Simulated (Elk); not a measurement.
**Magnetic state of NiI2 from several starts**

Aim: find out whether NiI2 carries moments, and which collinear order costs least.

Method: PBE with U = 6.00 eV on Ni d; all-electron APW+lo, Dirac cores, scalar-relativistic bands, in Elk 11.2.3 (patched build).

Most raw output is cut from this account.

The database entry behind the starting cell differs from later determinations by our own check (an axis about 0.9 % short against later determinations), so it need not match the best structure at ambient conditions.

### 1. The starting structure

The structure is trigonal, space group R-3m (No. 166). The conventional cell has a = 3.892 Å, b = 3.892 Å, c = 19.634 Å, α = 90.00°, β = 90.00°, γ = 120.00°. Ni has 6 I at 2.78 Å nearest. Nearest to I lie 3 Ni at 2.78 Å. Farther neighbours and most contacts between anions are not listed.

### 2. Run 1 (ferro +)

Parallel moments need no larger cell; this start tests for a ferromagnetic state only. A Hubbard term is added for the open shell, at a value in common use.

The last three numbers of an atom's line are a seed field in its sphere. It points against the wanted moment and shrinks by the factor reducebf each loop.

The input, elk.in:

```
tasks
  0

xctype
  20

rgkmax
  7.0

nempty
  8

swidth
  0.003675

reducebf
  0.6

epsengy
  1e-05

maxscl
  100

lmaxi
  3

spinpol
  .true.

sppath
  './'

avec
  3.67740703852 2.12315194353 12.36762757703
  -3.67740703852 2.12315194353 12.36762757703
  0.00000000000 -4.24630388725 12.36762757703

atoms
  2
  'Ni.in'
  1
  0.0000000000 0.0000000000 0.0000000000   0.000000 0.000000 -0.200000
  'I.in'
  2
  0.2500000000 0.2500000000 0.2500000000   0.000000 0.000000 0.000000
  0.7500000000 0.7500000000 0.7500000000   0.000000 0.000000 0.000000

ngridk
  10 10 10

dft+u
  1 1
  1 2 0.220496 0.000000
```

Run with:

```bash
$ OMP_NUM_THREADS=16 elk
```

Run time: 5 min. Hardware: 16 threads of Arm Neoverse V2, shared host; peak memory 1.6 GiB.

Spin moment in the muffin-tin sphere by atom:

```tsv
atom	spin moment in the muffin-tin sphere (μB)
Ni1	-1.59
I2	-0.14
I3	-0.14
```

This step gave:

```
density of states at the Fermi level : 0.002170 states/eV/cell
moment between the spheres           : -0.1205 μB
magnetization                        : -2.000 μB
final state                          : ferromagnetic
```

The seeded moments ended reversed as a whole, which leaves the pattern as it was.

After 32 cycles the largest moment stands at 1.59 μB.

### 3. Start 2: antiferro q=(0,0,1/2) +-

An opposed order shows whether the pairs that it reverses prefer unlike signs.

The cell is doubled to 6 atoms to hold this order. Its mesh is chosen so that both cells sample the same points.

The input, elk.in:

```
tasks
  0

xctype
  20

rgkmax
  7.0

nempty
  8

swidth
  0.003675

reducebf
  0.6

epsengy
  1e-05

maxscl
  100

lmaxi
  3

spinpol
  .true.

sppath
  './'

avec
  3.67740703852 2.12315194353 12.36762757703
  -3.67740703852 2.12315194353 12.36762757703
  0.00000000000 -8.49260777449 24.73525515406

atoms
  2
  'Ni.in'
  2
  0.0000000000 0.0000000000 0.0000000000   0.000000 0.000000 -0.200000
  0.0000000000 0.0000000000 0.5000000000   0.000000 0.000000 0.200000
  'I.in'
  4
  0.2500000000 0.2500000000 0.1250000000   0.000000 0.000000 0.000000
  0.2500000000 0.2500000000 0.6250000000   0.000000 0.000000 0.000000
  0.7500000000 0.7500000000 0.3750000000   0.000000 0.000000 0.000000
  0.7500000000 0.7500000000 0.8750000000   0.000000 0.000000 0.000000

ngridk
  10 10 5

dft+u
  1 1
  1 2 0.220496 0.000000
```

Run with:

```bash
$ OMP_NUM_THREADS=16 elk
```

Elapsed: 39 min, on 16 threads; peak memory 2.6 GiB; 6.9 h of CPU time.

Spin moment in the muffin-tin sphere by atom:

```tsv
atom	spin moment in the muffin-tin sphere (μB)
Ni1	-1.59
Ni2	1.59
I3	-0.04
I4	0.04
I5	0.04
I6	-0.04
```

Read from the output:

```
density of states at the Fermi level : 0.002662 states/eV/cell
moment between the spheres           : 0 μB
magnetization                        : 0 μB
final state                          : antiferromagnetic
```

The seeded moments ended reversed as a whole, which leaves the pattern as it was.

It lies 5.43 meV a seeded atom over the first start, and its largest moment is 1.59 μB against 1.59 μB.

### 4. Run 3 (no spin polarisation)

A run without seeds gives the energy of the state without moments.

The input, elk.in:

```
tasks
  0

xctype
  20

rgkmax
  7.0

nempty
  8

swidth
  0.003675

epsengy
  1e-05

maxscl
  100

lmaxi
  3

sppath
  './'

avec
  3.67740703852 2.12315194353 12.36762757703
  -3.67740703852 2.12315194353 12.36762757703
  0.00000000000 -4.24630388725 12.36762757703

atoms
  2
  'Ni.in'
  1
  0.0000000000 0.0000000000 0.0000000000   0.000000 0.000000 0.000000
  'I.in'
  2
  0.2500000000 0.2500000000 0.2500000000   0.000000 0.000000 0.000000
  0.7500000000 0.7500000000 0.7500000000   0.000000 0.000000 0.000000

ngridk
  10 10 10

dft+u
  1 1
  1 2 0.220496 0.000000
```

Run with:

```bash
$ OMP_NUM_THREADS=16 elk
```

Elapsed: 44 s, on 16 threads; peak memory 0.76 GiB; 9.5 min of CPU time.

Numbers from this step:

- density of states at the Fermi level: 4.692 states/eV/cell
- final state: non-magnetic (no spin polarisation)

It lies 1616 meV a seeded atom over the first start.

### 5. Ranking

These are free energies at a smearing of 0.1 eV, so its entropy term is in the differences. They are divided by the number of seeded atoms, so that cells of unlike size compare. Wavevectors q in the names are fractions of the reciprocal vectors of the first run's cell.

Orders:

```tsv
start	final state	typed order kept	energy over the lowest (meV a seeded atom)	largest sphere moment (μB)	net moment (μB a primitive cell)	DOS at the Fermi level (states/eV a primitive cell)	mesh matched	CPU time (s)
ferro +	ferromagnetic	yes	0	1.591	2	0.00217	yes	2783
antiferro q=(0,0,1/2) +-	antiferromagnetic	yes	5.428	1.59	0	0.001331	yes	24774
no spin polarisation	non-magnetic	-	1616	0	0	4.692	yes	568.5
```

### 6. Results

```yaml
lowest_state_found: ferromagnetic (typed ferro +)
largest_site_moment: 1.59 μB
next_state: antiferromagnetic, 5.43 meV a seeded atom higher
run_without_spin_seeds_over_the_lowest: 1616 meV a seeded atom
```

In words: The lowest state found is ferromagnetic, reached from the start ferro +, with moments up to 1.59 μB. The next state costs 5.4 meV a seeded atom. Under a U a spinless open shell is left with part-filled orbitals, which the U penalises, so its energy is no clean measure of what the moments gain. This is the lowest of 3 finished starts, no proof of the ground state. With a GGA and lmaxo under 10 this build's totals carry angular errors that reach some ten meV an atom in oxides, so smaller differences are in doubt. A linearisation energy was not found in some loops, which can move the energies.

[Logs and program files are shortened in this print: banners, set-up blocks, solver, clock and traceback lines can be left out without a mark of their own.]

[Logs are printed without paths, hosts, clocks, repeated set-up lines and the standing remarks that a program may print on its own settings, such as how far it seeks lower states.]

[Hosts, paths, dates, database ids (printed as entryN), source tags and the programs' standing remarks are cut or masked in the printed files.]

[Where a cell is said to come from a database of computed structures, the database is the Materials Project.]
